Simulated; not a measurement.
## Collinear magnetic orders of FeB

Wanted: the moments of FeB and the energy of each order that was tried.

Program: an electronic-structure code. Level of theory: PBEsol; plane-wave spin-polarised DFT, collinear, default PAW files, self-consistent single point. Results are calculated unless marked as measured.

In doubt: warnings of the run leave room for a lower electronic state (step 3), so energies may not be the lowest and differences between runs may mislead.

**1. Set-up**

Symmetry: I4_1/amd, No. 141, tetragonal system. Conventional cell: a = 2.918 Å, b = 2.918 Å, c = 15.334 Å, α = 90.00°, β = 90.00°, γ = 90.00°. Nearest to Fe lie 7 B at 2.16 to 2.21 Å. Nearest to B lie 2 B at 1.77 Å and 7 Fe at 2.16 to 2.21 Å. Farther neighbours are not listed.

**2. Order 1, typed as ferro ++++**

The first start has every moment pointing the same way.

input.yaml reads:

```yaml
crystal:
  lattice:
    - [-1.4587591513, 1.4587591513, 7.6667706946]
    - [1.4587591513, -1.4587591513, 7.6667706946]
    - [1.4587591513, 1.4587591513, -7.6667706946]
  atoms:
    - { symbol: Fe, position: [0.80150532, 0.80150532, 0.0], spin: 2.8 }
    - { symbol: Fe, position: [0.55150532, 0.05150532, 0.5], spin: 2.8 }
    - { symbol: Fe, position: [0.94849468, 0.44849468, 0.5], spin: 2.8 }
    - { symbol: Fe, position: [0.19849468, 0.19849468, 0.0], spin: 2.8 }
    - { symbol: B, position: [0.34244086, 0.34244086, 0.0] }
    - { symbol: B, position: [0.09244085, 0.59244086, 0.5] }
    - { symbol: B, position: [0.40755914, 0.90755914, 0.5] }
    - { symbol: B, position: [0.65755914, 0.65755914, 0.0] }
magnetization:
  spin_polarized: true
kpoints:
  mp_grid: { grid: [16, 16, 16] }
hamiltonian:
  xc: pbesol
scf:
  occupations: { method: fermi_dirac, width: 0.15 }
checkpoint:
  write: ground.run
  compress: false
  write_wavefunctions: false
  write_every: 100000
```

Launch:

```bash
$ dft run input.yaml --threads 4 --pin off --max-ram 8192MiB --backend cpu --events-out ev --progress --plain --runs-dir out
```

Numbers of over 12 decimals in the logs are rounded to 6 here.

The log of the run:

```text
basis.fft_grid_basis auto: the FFT boxes are laid along the combinations [[1, 0, 1], [0, 1, 1], [0, 0, 1]] of the cell's own vectors, 2.918, 2.918 and 7.939 Å long. The dense box has 20×20×54 points. Along the cell's own vectors, as sized, it would have 54×54×54, 7.29 times as many. Of the 16 symmetry operations that the crystal satisfies within crystal.symmetry.tolerance (time reversal apart; of a slab, those that k [...]
band count auto-derived: 54 (N_el = 76.0; filled up to band 38; 53 by the electrons, moments and atoms)
Engine: dft, aarch64-unknown-linux-gnu
Pseudopotentials: kind: paw
Pseudopotential: Fe, paw, valence charge 16, recommended cutoff 420 eV (normal), Fe.paw
Pseudopotential: B, paw, valence charge 3, recommended cutoff 420 eV (normal), B.paw
Functional definition: PBEsol
  exchange = pbesol_x
  correlation = pbesol_c
Crystal: 8 atoms, lattice volume = 65.259 Å³
Basis set: ecut = 420 eV, 1269 PW (Γ), FFT grids on a1+a3, a2+a3, a3
Bands: 54, of which v1, the nominal top of the filled ones, is band 38 counted from 1 (37 counted from 0)
Symmetry: 16 space group operations
Space group: I41/amd (ITA 141), of the structure as read, at distance tolerance 4.0e-5 Å
Magnetic group: BNS 141.551 (UNI 1211), of the structure as read, at distance tolerance 4.0e-5 Å
k-points: 349 of 4096
Non-local potential: Fe, projectors of the file, l = 0: 3, l = 1: 2, l = 2: 3, l = 3: 1
Non-local potential: B, projectors of the file, l = 0: 2, l = 1: 2, l = 2: 1
PAW form: soft (Blöchl's): semilocal exchange-correlation on the pseudo side does not see the compensation charge
PAW frozen core: Fe, regenerated for the run's functional, and the local potential with it (the file was generated under x = pbe(κ = 0.804, μ = 0.219515), c = pbe(β = 0.066725))
PAW frozen core: B, regenerated for the run's functional, and the local potential with it (the file was generated under x = pbe(κ = 0.804, μ = 0.219515), c = pbe(β = 0.066725))
PAW one-centre angular grid: Fe, 590 points (default); XC on 64 Gauss nodes
PAW one-centre angular grid: B, 110 points (default); XC on 64 Gauss nodes
Initial density: superposition of atomic densities (chi_scale 0.1, normalization cell)
Starting moments: Σ|m| = 11.2 μB on 4 of 8 sites
Initial wavefunctions: pseudopotential atomic-orbital guess
Functional: x = pbesol(κ = 0.804, μ = 0.123457), c = pbesol(β = 0.046)
SCF iter   1: F=—  HF=-18414.555139 eV  |F-HF|=—  |Δ(HF+E_count)|=         —  Δρ=1.67e-1 (↑1.67e-1 ↓5.16e-2)  dr2=2.41e1  dr2_m=3.41e0  M=7.024 μB ∫|m|=7.515 μB  β_m=0.30  ethr=3.10e-3  ⟨swp⟩=5.4  Hψ=129016  notcnv=0  defer=48
Mixer restart at iter 1: flushing history
preconditioner: auto → Kerker (q_TF=auto, 2.798 Å⁻¹)  [metal: Δε(μ)=0.001 eV  Ē_g=9.268 eV  σ=0.150 eV  W_gap=0.00  n_scr=22 (ndim 8)  ℏωp=30.5 eV  f_vac=0.000  D(μ)=4.63/eV (n_scr^D=52)]
spin=Collinear: Kerker preconditioning applied to the charge; magnetization (m = ρ↑ − ρ↓) channel mixes plain (no charge-response kernel on spin).
SCF iter   2: F=—  HF=-18406.976960 eV  |F-HF|=—  |Δ(HF+E_count)|=    7.58e0  Δρ=6.49e-2 (↑6.49e-2 ↓3.01e-2)  dr2=3.38e0  dr2_m=9.93e-1  M=7.300 μB ∫|m|=7.882 μB  β_m=0.38  ethr=3.10e-3  ⟨swp⟩=3.0  Hψ=80450  notcnv=0  defer=1655
SCF iter   3: F=—  HF=-18407.374591 eV  |F-HF|=—  |Δ(HF+E_count)|=   3.98e-1  Δρ=3.78e-2 (↑2.76e-2 ↓3.78e-2)  dr2=2.37e-1  dr2_m=5.86e-1  M=6.789 μB ∫|m|=7.432 μB  β_m=0.69  ethr=3.10e-3  ⟨swp⟩=2.0  Hψ=50245  notcnv=0  defer=1753
SCF iter   4: F=—  HF=-18409.401787 eV  |F-HF|=—  |Δ(HF+E_count)|=    2.03e0  Δρ=2.80e-2 (↑1.51e-2 ↓2.80e-2)  dr2=1.80e-1  dr2_m=2.62e-1  M=6.057 μB ∫|m|=6.711 μB  β_m=0.85  ethr=3.11e-4  ⟨swp⟩=2.5  Hψ=71672  notcnv=0  defer=1753
SCF iter   5: F=—  HF=-18409.633969 eV  |F-HF|=—  |Δ(HF+E_count)|=   2.32e-1  Δρ=1.51e-2 (↑9.48e-3 ↓1.51e-2)  dr2=3.48e-2  dr2_m=8.71e-2  M=5.906 μB ∫|m|=6.538 μB  β_m=0.92  ethr=2.37e-4  ⟨swp⟩=2.0  Hψ=53543  notcnv=0  defer=1879
SCF iter   6: F=—  HF=-18409.681239 eV  |F-HF|=—  |Δ(HF+E_count)|=   4.73e-2  Δρ=5.47e-3 (↑5.47e-3 ↓8.45e-4)  dr2=1.65e-2  dr2_m=4.41e-3  M=5.799 μB ∫|m|=6.394 μB  β_m=0.96  ethr=4.57e-5  ⟨swp⟩=2.0  Hψ=66806  notcnv=0  defer=1959
SCF iter   7: F=—  HF=-18409.676974 eV  |F-HF|=—  |Δ(HF+E_count)|=   4.26e-3  Δρ=1.45e-3 (↑1.45e-3 ↓1.13e-3)  dr2=7.62e-5  dr2_m=9.85e-4  M=5.777 μB ∫|m|=6.370 μB  β_m=0.98  ethr=2.17e-5  ⟨swp⟩=1.5  Hψ=43514  notcnv=0  defer=1905
SCF iter   8: F=—  HF=-18409.676930 eV  |F-HF|=—  |Δ(HF+E_count)|=   4.39e-5  Δρ=3.51e-4 (↑3.51e-4 ↓1.81e-4)  dr2=1.73e-4  dr2_m=5.11e-6  M=5.767 μB ∫|m|=6.355 μB  β_m=0.99  ethr=1.00e-7  ⟨swp⟩=2.3  Hψ=59005  notcnv=0  defer=1905
SCF iter   9: F=—  HF=-18409.676902 eV  |F-HF|=—  |Δ(HF+E_count)|=   2.81e-5  Δρ=6.10e-5 (↑1.44e-5 ↓6.10e-5)  dr2=2.06e-6  dr2_m=6.64e-7  M=5.766 μB ∫|m|=6.354 μB  β_m=1.00  ethr=1.00e-7  ⟨swp⟩=2.1  Hψ=55924  notcnv=0  defer=1905
SCF iter  10: F=—  HF=-18409.676903 eV  |F-HF|=—  |Δ(HF+E_count)|=   4.53e-7  Δρ=2.19e-5 (↑6.77e-6 ↓2.19e-5)  dr2=4.52e-7  dr2_m=4.62e-8  M=5.766 μB ∫|m|=6.354 μB  β_m=1.00  ethr=2.71e-9  ⟨swp⟩=1.7  Hψ=43497  notcnv=0  defer=1905
SCF iter  11: F=—  HF=-18409.676903 eV  |F-HF|=—  |Δ(HF+E_count)|=   4.01e-8  Δρ=2.12e-6 (↑1.47e-6 ↓2.12e-6)  dr2=7.33e-9  dr2_m=1.04e-10  M=5.765 μB ∫|m|=6.354 μB  β_m=1.00  ethr=5.95e-10  ⟨swp⟩=2.0  Hψ=45899  notcnv=0  defer=1905
SCF iter  12: F=-18409.676903 eV  HF=-18409.676903 eV  |F-HF|=2.55e-11  |Δ(HF+E_count)|=  5.82e-10  Δρ=1.72e-7 (↑1.20e-7 ↓1.72e-7)  dr2=3.83e-11  dr2_m=1.49e-12  M=5.765 μB ∫|m|=6.354 μB  ethr=9.65e-12  ⟨swp⟩=1.2  Hψ=93959  notcnv=0
SCF 1 converged in 12 iterations: F = -18409.676903 eV  dr2 = 3.83e-11
  greatest PAW one-centre occupation: 1.001 electrons in one spin orbital (limit 2), on the Fe atom at site 3 (counted from 0), in its partial waves of l = 1
SCF converged after 12 iterations
Magnetization: 5.7655 μB (40.8827 up, 35.1173 down)
Absolute magnetization: 6.3537 μB (∫|ρ↑−ρ↓|, with the PAW one-centre terms)
Spin contamination: 0.0841 ħ² per cell (⟨S²⟩ above its minimum at these occupations)
Per-site moments (μB) at R_I (Å): [(1.449360, 0.889504), (1.449360, 0.889504), (1.449360, 0.889504), (1.449360, 0.889504), (-0.034303, 0.729200), (-0.034303, 0.729200), (-0.034303, 0.729200), (-0.034303, 0.729200)]
Free energy (F): -18409.676903 eV
Harris-Foulkes:  -18409.676903 eV  (|F-HF|=2.55e-11)
Internal energy: -18409.252272 eV  (E = F + TS)
E sigma→0 (E₀):  -18409.464587 eV
Entropy (-TS):   -0.424631 eV (-53.079 meV/atom)
Fermi energy:    17.975036 eV
--- Per-component energies (eV) ---
  E_band       = -790.814317
  E_kinetic    = 1612.113711
  E_local      = -9143.594020  (includes V_loc(G=0)·N_el)
  E_nonlocal   = 912.374852
  E_hartree    = 3891.623864
  E_xc         = -603.525556
  E_vxc        = -767.606179  (∫ρ·V_xc dr)
  E_paw        = -5633.813324  (= ΣΔE_a)
  E_vpaw       = -1187.353139  (= ΣTr[D̂ρ^β])
  E_aug_tail   = 0.003227  (compensation charges beyond the density's cutoff)
  E_ewald      = -9445.210677
  E_core_change = 0.775650  (= ΣΔE_core)
  E_smearing   = -0.424631  (= −TS)
  E_closure    = 0.000000  (closes the sum)
  Σ components = -18409.676903   (vs F -18409.676903, Δ=0.00e0)
```

Elapsed: 41 s, on 4 threads of Arm Neoverse V2, shared host; peak memory 1.8 GiB; 2.7 min of CPU time.

The column dr2 measures how far the density is from self-consistency, as an energy; F and HF (Harris–Foulkes) agree once it is small.

Site moment by atom:

| atom | site moment (μB) |
| --- | --- |
| Fe1 | 1.45 |
| Fe2 | 1.45 |
| Fe3 | 1.45 |
| Fe4 | 1.45 |
| B5 | -0.03 |
| B6 | -0.03 |
| B7 | -0.03 |
| B8 | -0.03 |

The run ends ferromagnetic, with moments up to 1.45 μB.

**3. Start 2: antiferro +−+−**

Now an order with opposed moments, at the same cutoff and smearing.

input.yaml, the sections that differ from step 2:

```yaml
crystal:
  lattice:
    - [-1.4587591513, 1.4587591513, 7.6667706946]
    - [1.4587591513, -1.4587591513, 7.6667706946]
    - [1.4587591513, 1.4587591513, -7.6667706946]
  atoms:
    - { symbol: Fe, position: [0.80150532, 0.80150532, 0.0], spin: 2.8 }
    - { symbol: Fe, position: [0.55150532, 0.05150532, 0.5], spin: -2.8 }
    - { symbol: Fe, position: [0.94849468, 0.44849468, 0.5], spin: 2.8 }
    - { symbol: Fe, position: [0.19849468, 0.19849468, 0.0], spin: -2.8 }
    - { symbol: B, position: [0.34244086, 0.34244086, 0.0] }
    - { symbol: B, position: [0.09244085, 0.59244086, 0.5] }
    - { symbol: B, position: [0.40755914, 0.90755914, 0.5] }
    - { symbol: B, position: [0.65755914, 0.65755914, 0.0] }
output:
  write_density: true
  write_potential: true
  elf: true
  volumetric_format: npy
# magnetization, kpoints, hamiltonian, scf, checkpoint: as in step 2
```

The log of the run:

```text
[...]
Crystal: 8 atoms, lattice volume = 65.259 Å³
Basis set: ecut = 420 eV, 1269 PW (Γ), FFT grids on a1−a2, a2, a1+a3
Bands: 54, of which v1, the nominal top of the filled ones, is band 38 counted from 1 (37 counted from 0)
Symmetry: 8 space group operations
[...]
k-points: 621 of 4096
[...]
Starting moments: Σ|m| = 11.2 μB on 4 of 8 sites
Starting magnetic order: altermagnet, d-wave, planar spin-momentum locking; spin-degenerate planes through Γ normal to [1 -1 0], [1 1 2] of the run's lattice
[...]
SCF iter   1: F=—  HF=-18414.525323 eV  |F-HF|=—  |Δ(HF+E_count)|=         —  Δρ=1.34e-1 (↑1.34e-1 ↓1.34e-1)  dr2=2.44e1  dr2_m=4.94e0  M=-0.000 μB ∫|m|=6.871 μB  β_m=0.30  ethr=3.10e-3  ⟨swp⟩=5.2  Hψ=235868  notcnv=0  defer=399
[...]
SCF iter  14: F=-18409.346375 eV  HF=-18409.346375 eV  |F-HF|=1.98e-8  |Δ(HF+E_count)|=  7.57e-10  Δρ=2.40e-6 (↑2.38e-6 ↓2.40e-6)  dr2=2.00e-8  dr2_m=3.46e-10  M=-0.000 μB ∫|m|=5.033 μB  ethr=3.93e-11  ⟨swp⟩=6.9  Hψ=202012  notcnv=0
SCF 1 converged in 14 iterations: F = -18409.346375 eV  dr2 = 2.00e-8
[...]
Starting moments: Σ|m| = 11.2 μB on 4 of 8 sites; this step starts from the density that it was given
[...]
iter 1 solved again at ethr=2.63e-11 eV; its pass at ethr=1.32e-6 eV (dr2=2.00e-8 eV) is discarded
[...]
SCF iter   4: F=—  HF=-18409.346375 eV  |F-HF|=—  |Δ(HF+E_count)|=   1.71e-6  Δρ=4.54e-6 (↑4.23e-6 ↓4.54e-6)  dr2=3.84e-7  dr2_m=2.75e-9  M=0.000 μB ∫|m|=5.033 μB  β_m=0.27  ethr=2.62e-11  ⟨swp⟩=1.3  Hψ=208532  notcnv=0
WARN: an SCF from ferromagnetic starting moments (-2.80, -2.80, -2.80, -2.80, 0.00, 0.00, 0.00, 0.00 Bohr magnetons, atom by atom) was not made, by what the run has read of turns of its moments that order reads lower: the deck asks for what bars it, or types moments that do (magnetization.spin_polarized, in the input reference, names some of the keys), or the run goes by scf.lower_state_search: light, the default, which as a rule tries one only behind a close that has lost an order of both signs, or on which an open d or half-filled 4f shell of a PAW file has lost a moment that was set nearer to Hund's than to what is left; [rest of the remark cut]
SCF converged after 14 iterations
Magnetization: -0.0000 μB (38.0000 up, 38.0000 down)
Absolute magnetization: 5.0329 μB (∫|ρ↑−ρ↓|, with the PAW one-centre terms)
[...]
Per-site moments (μB) at R_I (Å): [(1.155606, 0.889504), (-1.155607, 0.889504), (1.155606, 0.889504), (-1.155607, 0.889504), (-0.014333, 0.729200), (0.014333, 0.729200), (-0.014333, 0.729200), (0.014333, 0.729200)]
Free energy (F): -18409.346375 eV
[...]
Internal energy: -18408.820626 eV  (E = F + TS)
E sigma→0 (E₀):  -18409.083501 eV
Entropy (-TS):   -0.525748 eV (-65.719 meV/atom)
Fermi energy:    17.784068 eV
[...]
--- Band table (eV; the first three rows and the last of 1242) ---
  k-point 0 ↑: bands = [... 34 lower, 16.6738, 17.1866, 17.3757, 17.4336, 17.4924, 17.6733, 18.6505, 18.8616, ... 12 higher]
  k-point 1 ↑: bands = [... 34 lower, 16.7230, 17.1405, 17.3939, 17.4346, 17.4407, 17.7527, 18.5498, 18.9601, ... 12 higher]
  k-point 2 ↑: bands = [... 34 lower, 16.8176, 17.1826, 17.3946, 17.5010, 17.5900, 17.8789, 18.2590, 19.2379, ... 12 higher]
  k-point 620 ↓: bands = [... 34 lower, 17.3445, 17.4336, 17.4476, 17.5038, 17.6328, 17.7210, 17.7652, 18.0811, ... 12 higher]
```

It took 2.8 min on 4 threads; peak memory 3.8 GiB.

Site moment by atom:

| atom | site moment (μB) |
| --- | --- |
| Fe1 | 1.16 |
| Fe2 | -1.16 |
| Fe3 | 1.16 |
| Fe4 | -1.16 |
| B5 | -0.01 |
| B6 | 0.01 |
| B7 | -0.01 |
| B8 | 0.01 |

The run ends antiferromagnetic, with moments up to 1.16 μB, 41.3 meV an atom above the first run in free energy.

Spin density in the ac plane of the conventional cell at fractional y = 0.000, with atoms of Fe and B within 0.2 Å of it.

Ten even steps from '_' (-2.3 e/Å³) to '@' (2.3 e/Å³), each cell a mean:
```
====++++++**######**++++++==
====++++++**%%%%##**++++++==
========++++++++++++++======
++++++++++==========++++++++
@@%%##++++++======++++**##@@
****++++++++======++++++++**
============================
============================
============================
============================
========--::..__..::========
============------==========
============================
============================
============================
============================
============================
============================
::----==================--::
__::--==================--..
============================
============================
============================
========++++++++++++++======
```
Columns run along a (2.9 Å), rows up along c (15.3 Å), edges of the conventional cell, whose origin can differ from the input's. Atoms in or near the plane, at fractional coordinates: Fe at (0.00, 0.80), Fe at (0.50, 0.55), Fe at (0.50, 0.95), Fe at (0.00, 0.20), B at (0.00, 0.34), B at (0.50, 0.09), B at (0.50, 0.41), B at (0.00, 0.66).

Valence density in the ac plane of the conventional cell at fractional y = 0.000, with atoms of Fe and B within 0.2 Å of it. It is the smooth field of the valence electrons, not physical close to the nuclei.

Ten steps, logarithmic in the rise over the least value, from '0' (0 e/Å³) to '9' (27 e/Å³), each cell a mean:
```
00024688864100
00125799874200
00001233321000
54321000001245
99752000012589
76531000001356
11100000000111
12211000001121
11211000011121
11112455532111
00125899975210
00013567653100
00001111110000
00111211221100
11222211222221
11222111112221
22111000001112
21100000000112
88641000002468
98742100012579
33211111111123
00011211121100
00011122211100
00001122110000
```
Columns run along a (2.9 Å), rows up along c (15.3 Å), edges of the conventional cell, whose origin can differ from the input's. Atoms in or near the plane, at fractional coordinates: Fe at (0.00, 0.80), Fe at (0.50, 0.55), Fe at (0.50, 0.95), Fe at (0.00, 0.20), B at (0.00, 0.34), B at (0.50, 0.09), B at (0.50, 0.41), B at (0.00, 0.66).

ELF in the ac plane of the conventional cell at fractional y = 0.000, with atoms of Fe and B within 0.2 Å of it. It is the smooth field of the valence electrons, not physical close to the nuclei.

Values, 24 rows by 14 columns, each cell a mean:
```
0.26 0.23 0.17 0.18 0.30 0.45 0.57 0.62 0.55 0.43 0.26 0.17 0.18 0.24
0.28 0.24 0.18 0.20 0.34 0.52 0.66 0.71 0.64 0.49 0.30 0.18 0.19 0.25
0.25 0.25 0.23 0.21 0.20 0.22 0.24 0.25 0.24 0.21 0.20 0.22 0.24 0.25
0.35 0.31 0.25 0.20 0.20 0.23 0.27 0.28 0.26 0.22 0.19 0.20 0.26 0.32
0.79 0.70 0.54 0.33 0.18 0.17 0.24 0.28 0.23 0.16 0.21 0.38 0.57 0.73
0.49 0.43 0.32 0.22 0.17 0.20 0.25 0.27 0.24 0.19 0.18 0.24 0.34 0.45
0.46 0.45 0.45 0.42 0.38 0.33 0.28 0.26 0.29 0.34 0.39 0.43 0.45 0.45
0.28 0.35 0.50 0.59 0.55 0.43 0.32 0.28 0.34 0.45 0.57 0.58 0.47 0.33
0.14 0.23 0.40 0.54 0.50 0.38 0.28 0.25 0.30 0.41 0.52 0.52 0.36 0.20
0.44 0.44 0.40 0.32 0.27 0.28 0.33 0.34 0.32 0.28 0.28 0.34 0.41 0.44
0.26 0.22 0.16 0.20 0.38 0.58 0.72 0.78 0.70 0.55 0.33 0.18 0.17 0.23
0.25 0.23 0.19 0.18 0.25 0.35 0.45 0.48 0.43 0.33 0.22 0.17 0.19 0.23
0.24 0.26 0.31 0.37 0.41 0.44 0.45 0.46 0.45 0.44 0.41 0.36 0.30 0.26
0.30 0.35 0.44 0.56 0.58 0.46 0.33 0.29 0.35 0.49 0.59 0.53 0.42 0.33
0.43 0.51 0.63 0.71 0.65 0.44 0.23 0.16 0.26 0.49 0.69 0.70 0.61 0.48
0.08 0.18 0.43 0.65 0.67 0.59 0.49 0.45 0.50 0.61 0.68 0.61 0.38 0.15
0.43 0.48 0.56 0.57 0.49 0.38 0.29 0.26 0.30 0.40 0.52 0.58 0.54 0.46
0.36 0.35 0.33 0.31 0.30 0.28 0.26 0.25 0.26 0.28 0.30 0.32 0.33 0.36
0.63 0.56 0.43 0.26 0.16 0.17 0.22 0.24 0.21 0.16 0.18 0.30 0.45 0.58
0.72 0.64 0.49 0.30 0.19 0.20 0.27 0.30 0.26 0.19 0.21 0.34 0.52 0.66
0.26 0.25 0.26 0.33 0.42 0.46 0.45 0.44 0.45 0.46 0.40 0.31 0.26 0.25
0.28 0.33 0.45 0.55 0.51 0.31 0.13 0.08 0.16 0.35 0.54 0.54 0.42 0.31
0.28 0.32 0.42 0.55 0.60 0.55 0.46 0.44 0.48 0.57 0.60 0.52 0.40 0.31
0.27 0.28 0.30 0.32 0.32 0.34 0.36 0.36 0.35 0.33 0.32 0.31 0.29 0.27
```
Columns run along a (2.9 Å), rows up along c (15.3 Å), edges of the conventional cell, whose origin can differ from the input's. Atoms in or near the plane, at fractional coordinates: Fe at (0.00, 0.80), Fe at (0.50, 0.55), Fe at (0.50, 0.95), Fe at (0.00, 0.20), B at (0.00, 0.34), B at (0.50, 0.09), B at (0.50, 0.41), B at (0.00, 0.66).

(Continued in part 2 of 2.)

[Logs and program files are shortened in this print: banners, set-up blocks, solver, clock and traceback lines can be left out without a mark of their own.]

[Logs are printed without paths, hosts, clocks, repeated set-up lines and the standing remarks that a program may print on its own settings, such as how far it seeks lower states.]

[Hosts, paths, dates, database ids (printed as entryN), source tags and the programs' standing remarks are cut or masked in the printed files.]

[Where a cell is said to come from a database of computed structures, the database is the Materials Project.]
